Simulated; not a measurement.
# Monolayer TlCrSe2: surface electronic structure

How far below the vacuum do the levels of monolayer TlCrSe2 lie, and where along the normal do they sit?

Program: an electronic-structure code. Level of theory: DFT, PBEsol, plane-wave PAW, default files, scalar-relativistic, in the first sound run; inputs show where later runs differ. Results are calculated unless marked as measured.

## 1. The starting structure

The structure is trigonal, space group R3m (No. 160). The conventional cell has a = 3.320 Å, b = 3.320 Å, c = 28.612 Å, α = 90.00°, β = 90.00°, γ = 120.00°. Nearest to Tl lie 1 Se at 3.25 Å and 6 Tl at 3.32 Å. Nearest to Se lie 3 Cr at 2.44 Å and 1 Tl at 3.25 Å. Nearest to Se lie 3 Cr at 2.45 Å. Cr has 6 Se at 2.44 to 2.45 Å nearest. Farther neighbours and most contacts between anions are not listed.

## 2. The crystal that the slab is cut from

The crystal itself, as given and without relaxation, is the reference for what the surface changes.

File input.yaml:

```yaml
crystal:
  lattice:
    - [1.6602258844, 0.9585318613, 9.5372227371]
    - [-1.6602258844, 0.9585318613, 9.5372227371]
    - [0.0, -1.9170637226, 9.5372227371]
  atoms:
    - { symbol: Tl, position: [0.837329, 0.837329, 0.837329] }
    - { symbol: Se, position: [0.723577, 0.723577, 0.723577] }
    - { symbol: Se, position: [0.617193, 0.617193, 0.617193] }
    - { symbol: Cr, position: [0.003901, 0.003901, 0.003901], spin: 3.0 }
magnetization:
  spin_polarized: true
kpoints:
  mp_grid: { grid: [8, 8, 8] }
scf:
  occupations: { method: fermi_dirac, width: 0.05 }
  n_extra_bands: 4
hamiltonian:
  xc: pbesol
  pseudopotentials: { kind: paw }
output:
  forces: true
  stress: true
```

Command:

```console
dft run input.yaml --threads 4 --pin off --max-ram 8192MiB --backend cpu --events-out ev --progress --plain --runs-dir out
```

Numbers of over 12 decimals in the logs are rounded to 6 here.

The program printed:

```text
Warning: the band count 34 (scf.n_extra_bands) hosts the net moment |M| = 3.0000 μB (N_el = 59) but caps the reachable moment at 2·n_bands − N_el = 9.0000 μB, below the 38 bands that the automatic rule leaves for it — a moment growing past the seed, or the majority channel's smearing tail, pins there with fewer empty majority states than that count leaves; raise or omit scf.n_extra_bands unless the cap is intended
basis.fft_grid_basis auto: the FFT boxes are laid along the combinations [[1, 0, -1], [0, 1, -1], [0, 0, 1]] of the cell's own vectors, 3.320, 3.320 and 9.728 Å long. The dense box has 24×24×72 points. Along the cell's own vectors, as sized, it would have 72×72×72, 9.00 times as many. Of the 6 symmetry operations that the crystal satisfies within crystal.symmetry.tolerance (time reversal apart; of a slab, those that  [...]
scf.n_extra_bands = 4 over 30 filled bands (N_el = 59.0): the run solves 34 bands
Engine: dft, aarch64-unknown-linux-gnu
Pseudopotentials: kind: paw
Pseudopotential: Tl, paw, valence charge 13, recommended cutoff 420 eV (normal), Tl.paw
Pseudopotential: Se, paw, valence charge 16, recommended cutoff 420 eV (normal), Se.paw
Pseudopotential: Cr, paw, valence charge 14, recommended cutoff 420 eV (normal), Cr.paw
Functional definition: PBEsol
  exchange = pbesol_x
  correlation = pbesol_c
Crystal: 4 atoms, lattice volume = 91.064 Å³
Basis set: ecut = 420 eV, 1801 PW (Γ), FFT grids on a1−a3, a2−a3, a3, exchange–correlation on 48×48×144 points (8 copies of the dense FFT grid, shifted against one another)
Bands: 34, of which v1, the nominal top of the filled ones, is band 30 counted from 1 (29 counted from 0)
Symmetry: 6 space group operations
Space group: R3m (ITA 160), of the structure as read, at distance tolerance 4.5e-5 Å
Magnetic group: BNS 160.65 (UNI 1295), of the structure as read, at distance tolerance 4.5e-5 Å
k-points: 65 of 512 (time reversal used)
Non-local potential: Tl, projectors of the file, l = 0: 2, l = 1: 2, l = 2: 2, l = 3: 1
Non-local potential: Se, projectors of the file, l = 0: 2, l = 1: 2, l = 2: 3, l = 3: 1
Non-local potential: Cr, projectors of the file, l = 0: 3, l = 1: 2, l = 2: 3, l = 3: 1
PAW form: soft (Blöchl's): semilocal exchange-correlation on the pseudo side does not see the compensation charge
PAW frozen core: Tl, regenerated for the run's functional, and the local potential with it (the file was generated under x = pbe(κ = 0.804, μ = 0.219515), c = pbe(β = 0.066725))
PAW frozen core: Se, regenerated for the run's functional, and the local potential with it (the file was generated under x = pbe(κ = 0.804, μ = 0.219515), c = pbe(β = 0.066725))
PAW frozen core: Cr, regenerated for the run's functional, and the local potential with it (the file was generated under x = pbe(κ = 0.804, μ = 0.219515), c = pbe(β = 0.066725))
PAW one-centre angular grid: Tl, 590 points (default); XC on 64 Gauss nodes
PAW one-centre angular grid: Se, 590 points (default); XC on 64 Gauss nodes
PAW one-centre angular grid: Cr, 590 points (default); XC on 64 Gauss nodes
Initial density: superposition of atomic densities (chi_scale 0.1, normalization cell, long waves 24 % of neutral atoms (reshape's long-wave potential 1.24 eV rms, cloud 2.65 Å wide))
Starting moments: Σ|m| = 3 μB on 1 of 4 sites
Initial wavefunctions: pseudopotential atomic-orbital guess
Functional: x = pbesol(κ = 0.804, μ = 0.123457), c = pbesol(β = 0.046)
SCF iter   1: F=—  HF=-25498.898699 eV  |F-HF|=—  |Δ(HF+E_count)|=         —  Δρ=7.61e-2 (↑7.61e-2 ↓4.17e-2)  dr2=2.90e1  dr2_m=2.08e0  M=0.727 μB ∫|m|=1.505 μB  β_m=0.30  ethr=3.10e-3  ⟨swp⟩=5.8  Hψ=15318  notcnv=0
Mixer restart at iter 1: flushing history
preconditioner: auto → Kerker (q_TF=auto, 2.538 Å⁻¹)  [metal: Δε(μ)=0.012 eV  Ē_g=9.799 eV  σ=0.050 eV  W_gap=0.06  n_scr=30 (ndim 8)  ℏωp=21.7 eV  f_vac=0.014  D(μ)=2.86/eV (n_scr^D=24)]
spin=Collinear: Kerker preconditioning applied to the charge; magnetization (m = ρ↑ − ρ↓) channel mixes plain (no charge-response kernel on spin).
SCF iter   2: F=—  HF=-25497.257127 eV  |F-HF|=—  |Δ(HF+E_count)|=    1.64e0  Δρ=5.82e-2 (↑5.82e-2 ↓4.46e-2)  dr2=1.49e1  dr2_m=1.79e0  M=0.414 μB ∫|m|=1.076 μB  β_m=0.58  ethr=3.10e-3  ⟨swp⟩=2.2  Hψ=6834  notcnv=0  defer=13
SCF iter   3: F=—  HF=-25495.144750 eV  |F-HF|=—  |Δ(HF+E_count)|=    2.11e0  Δρ=2.64e-2 (↑2.64e-2 ↓1.09e-2)  dr2=3.75e0  dr2_m=7.68e-2  M=0.014 μB ∫|m|=0.264 μB  β_m=0.58  ethr=3.10e-3  ⟨swp⟩=3.2  Hψ=8504  notcnv=0  defer=13
SCF iter   4: F=—  HF=-25494.706611 eV  |F-HF|=—  |Δ(HF+E_count)|=   4.38e-1  Δρ=8.06e-3 (↑7.16e-3 ↓8.06e-3)  dr2=3.48e-1  dr2_m=1.05e-2  M=-0.197 μB ∫|m|=0.237 μB  β_m=0.64  ethr=3.10e-3  ⟨swp⟩=2.8  Hψ=8321  notcnv=0  defer=3
SCF iter   5: F=—  HF=-25494.676674 eV  |F-HF|=—  |Δ(HF+E_count)|=   2.99e-2  Δρ=5.28e-3 (↑4.04e-3 ↓5.28e-3)  dr2=9.27e-2  dr2_m=8.93e-3  M=-0.290 μB ∫|m|=0.372 μB  β_m=0.82  ethr=5.89e-4  ⟨swp⟩=2.0  Hψ=5966  notcnv=0  defer=2
SCF iter   6: F=—  HF=-25494.666063 eV  |F-HF|=—  |Δ(HF+E_count)|=   1.06e-2  Δρ=1.96e-3 (↑9.69e-4 ↓1.96e-3)  dr2=5.48e-3  dr2_m=5.16e-4  M=-0.343 μB ∫|m|=0.565 μB  β_m=0.84  ethr=1.57e-4  ⟨swp⟩=2.2  Hψ=6753  notcnv=0  defer=1
SCF iter   7: F=—  HF=-25494.666355 eV  |F-HF|=—  |Δ(HF+E_count)|=   2.92e-4  Δρ=6.73e-4 (↑6.73e-4 ↓4.46e-4)  dr2=1.09e-3  dr2_m=3.71e-5  M=-0.341 μB ∫|m|=0.543 μB  β_m=0.92  ethr=9.28e-6  ⟨swp⟩=2.0  Hψ=7290  notcnv=0  defer=1
SCF iter   8: F=—  HF=-25494.666453 eV  |F-HF|=—  |Δ(HF+E_count)|=   9.81e-5  Δρ=1.27e-4 (↑9.83e-5 ↓1.27e-4)  dr2=8.32e-5  dr2_m=1.80e-6  M=-0.341 μB ∫|m|=0.546 μB  β_m=0.85  ethr=1.84e-6  ⟨swp⟩=2.9  Hψ=8415  notcnv=0  defer=1
SCF iter   9: F=—  HF=-25494.666443 eV  |F-HF|=—  |Δ(HF+E_count)|=   1.01e-5  Δρ=8.82e-5 (↑8.82e-5 ↓8.36e-5)  dr2=6.10e-5  dr2_m=2.90e-7  M=-0.341 μB ∫|m|=0.546 μB  β_m=0.90  ethr=1.41e-7  ⟨swp⟩=2.0  Hψ=8131  notcnv=0  defer=1
SCF iter  10: F=—  HF=-25494.666448 eV  |F-HF|=—  |Δ(HF+E_count)|=   4.93e-6  Δρ=5.78e-5 (↑4.83e-5 ↓5.78e-5)  dr2=2.74e-5  dr2_m=2.73e-8  M=-0.341 μB ∫|m|=0.545 μB  β_m=0.95  ethr=1.03e-7  ⟨swp⟩=2.1  Hψ=5987  notcnv=0  defer=1
SCF iter  11: F=—  HF=-25494.666445 eV  |F-HF|=—  |Δ(HF+E_count)|=   3.31e-6  Δρ=6.62e-5 (↑6.62e-5 ↓6.11e-5)  dr2=1.57e-5  dr2_m=1.15e-8  M=-0.341 μB ∫|m|=0.545 μB  β_m=0.91  ethr=4.65e-8  ⟨swp⟩=2.0  Hψ=6237  notcnv=0  defer=1
SCF iter  12: F=—  HF=-25494.666446 eV  |F-HF|=—  |Δ(HF+E_count)|=   1.25e-6  Δρ=3.68e-5 (↑3.68e-5 ↓2.24e-5)  dr2=4.17e-6  dr2_m=5.62e-8  M=-0.341 μB ∫|m|=0.545 μB  β_m=0.96  ethr=2.66e-8  ⟨swp⟩=2.0  Hψ=4952  notcnv=0  defer=1
SCF iter  13: F=—  HF=-25494.666446 eV  |F-HF|=—  |Δ(HF+E_count)|=   4.92e-8  Δρ=1.01e-5 (↑1.01e-5 ↓3.96e-6)  dr2=2.87e-7  dr2_m=1.37e-8  M=-0.341 μB ∫|m|=0.545 μB  β_m=0.97  ethr=7.06e-9  ⟨swp⟩=2.0  Hψ=5002  notcnv=0  defer=1
SCF iter  14: F=—  HF=-25494.666446 eV  |F-HF|=—  |Δ(HF+E_count)|=   2.06e-8  Δρ=5.89e-6 (↑3.83e-6 ↓5.89e-6)  dr2=2.14e-7  dr2_m=1.05e-9  M=-0.341 μB ∫|m|=0.545 μB  β_m=0.94  ethr=4.87e-10  ⟨swp⟩=2.0  Hψ=6897  notcnv=0  defer=1
SCF iter  15: F=—  HF=-25494.666446 eV  |F-HF|=—  |Δ(HF+E_count)|=   4.01e-9  Δρ=4.53e-6 (↑3.28e-6 ↓4.53e-6)  dr2=1.10e-7  dr2_m=3.74e-10  M=-0.341 μB ∫|m|=0.545 μB  β_m=0.79  ethr=3.63e-10  ⟨swp⟩=1.7  Hψ=5923  notcnv=0  defer=1
SCF iter  16: F=—  HF=-25494.666446 eV  |F-HF|=—  |Δ(HF+E_count)|=   1.05e-8  Δρ=7.42e-7 (↑7.42e-7 ↓6.00e-7)  dr2=1.19e-8  dr2_m=1.24e-11  M=-0.341 μB ∫|m|=0.545 μB  β_m=0.88  ethr=1.87e-10  ⟨swp⟩=2.2  Hψ=5588  notcnv=0  defer=1
SCF iter  17: F=-25494.666446 eV  HF=-25494.666446 eV  |F-HF|=1.44e-8  |Δ(HF+E_count)|=  9.02e-10  Δρ=1.46e-6 (↑1.42e-6 ↓1.46e-6)  dr2=1.48e-8  dr2_m=1.32e-12  M=-0.341 μB ∫|m|=0.545 μB  ethr=2.02e-11  ⟨swp⟩=2.0  Hψ=12273  notcnv=0
SCF 1 converged in 17 iterations: F = -25494.666446 eV  dr2 = 1.48e-8
  greatest PAW one-centre occupation: 1.000 electrons in one spin orbital (limit 2), on the Cr atom at site 3 (counted from 0), in its partial waves of l = 0
SCF converged after 17 iterations
Magnetization: -0.3414 μB (29.3293 up, 29.6707 down)
Absolute magnetization: 0.5411 μB (∫|ρ↑−ρ↓|, with the PAW one-centre terms)
Spin contamination: 0.0127 ħ² per cell (⟨S²⟩ above its minimum at these occupations)
Per-site moments (μB) at R_I (Å): [(0.00109015, 1.342537), (0.028579, 1.008347), (0.030699, 1.011028), (-0.410342, 1.008347)]
Free energy (F): -25494.666446 eV
Harris-Foulkes:  -25494.666446 eV  (|F-HF|=1.44e-8)
Internal energy: -25494.647712 eV  (E = F + TS)
E sigma→0 (E₀):  -25494.657079 eV
Entropy (-TS):   -0.018735 eV (-4.684 meV/atom)
Fermi energy:    10.446821 eV
--- Per-component energies (eV) ---
  E_band       = -983.387629
  E_kinetic    = 913.340611
  E_local      = -9765.854866  (includes V_loc(G=0)·N_el)
  E_nonlocal   = -784.158108
  E_hartree    = 4623.584080
  E_xc         = -573.824871
  E_vxc        = -515.633478  (∫ρ·V_xc dr)
  E_paw        = -14921.131734  (= ΣΔE_a)
  E_vpaw       = -78.240878  (= ΣTr[D̂ρ^β])
  E_aug_tail   = -0.000731  (compensation charges beyond the density's cutoff)
  E_ewald      = -4988.817259
  E_core_change = 2.215165  (= ΣΔE_core)
  E_smearing   = -0.018735  (= −TS)
  E_closure    = 0.000000  (closes the sum)
  Σ components = -25494.666446   (vs F -25494.666446, Δ=0.00e0)
--- Forces (eV/Å), atoms counted from 1 ---
  atom   1  Tl     0.00000000     0.00000000    -0.03706381
  atom   2  Se     0.00000000     0.00000000    -0.29460897
  atom   3  Se     0.00000000     0.00000000     0.30852449
  atom   4  Cr     0.00000000    -0.00000000     0.02316830
  max |Σ_I F_I| component: 2.00e-5 eV/Å
--- Stress (GPa, compression-positive) ---
       -4.148179       0.000000       0.000000
        0.000000      -4.148179      -0.000000
        0.000000      -0.000000      -3.898021
  P = ⅓ Tr σ = -4.0648 GPa (-40.648 kbar)
```

The job ended after 12 s (4 threads of Arm Neoverse V2, shared host; peak memory 0.65 GiB).

Numbers from this step:

| Item | Value |
| --- | --- |
| free energy | -25494.6664 eV |
| energy at zero smearing | -25494.6571 eV |
| smearing term TS | 0.01873 eV |
| Fermi energy | 10.45 eV |
| magnetization | -0.3414 μB |
| absolute magnetization | 0.5411 μB |
| site moments | 0.001090, 0.02858, 0.03070, -0.4103 μB |
| symmetry operations | 6 |
| pressure | -4.065 GPa |

At this lattice the functional leaves a pressure of -4.1 GPa, which narrows the bands against the functional's own equilibrium.

The run ends at a pressure of -4.06 GPa, with forces up to 0.31 eV/Å.

(Continued in part 2 of 5.)

[Logs are printed without paths, hosts, clocks, repeated set-up lines and the standing remarks that a program may print on its own settings, such as how far it seeks lower states.]

[Hosts, paths, dates, database ids (printed as entryN), source tags and the programs' standing remarks are cut or masked in the printed files.]

[Maps of the electrostatic potential energy from the program leave out the sawtooth potential of an applied field or a dipole correction, so their vacuum need not be flat; work functions include it.]
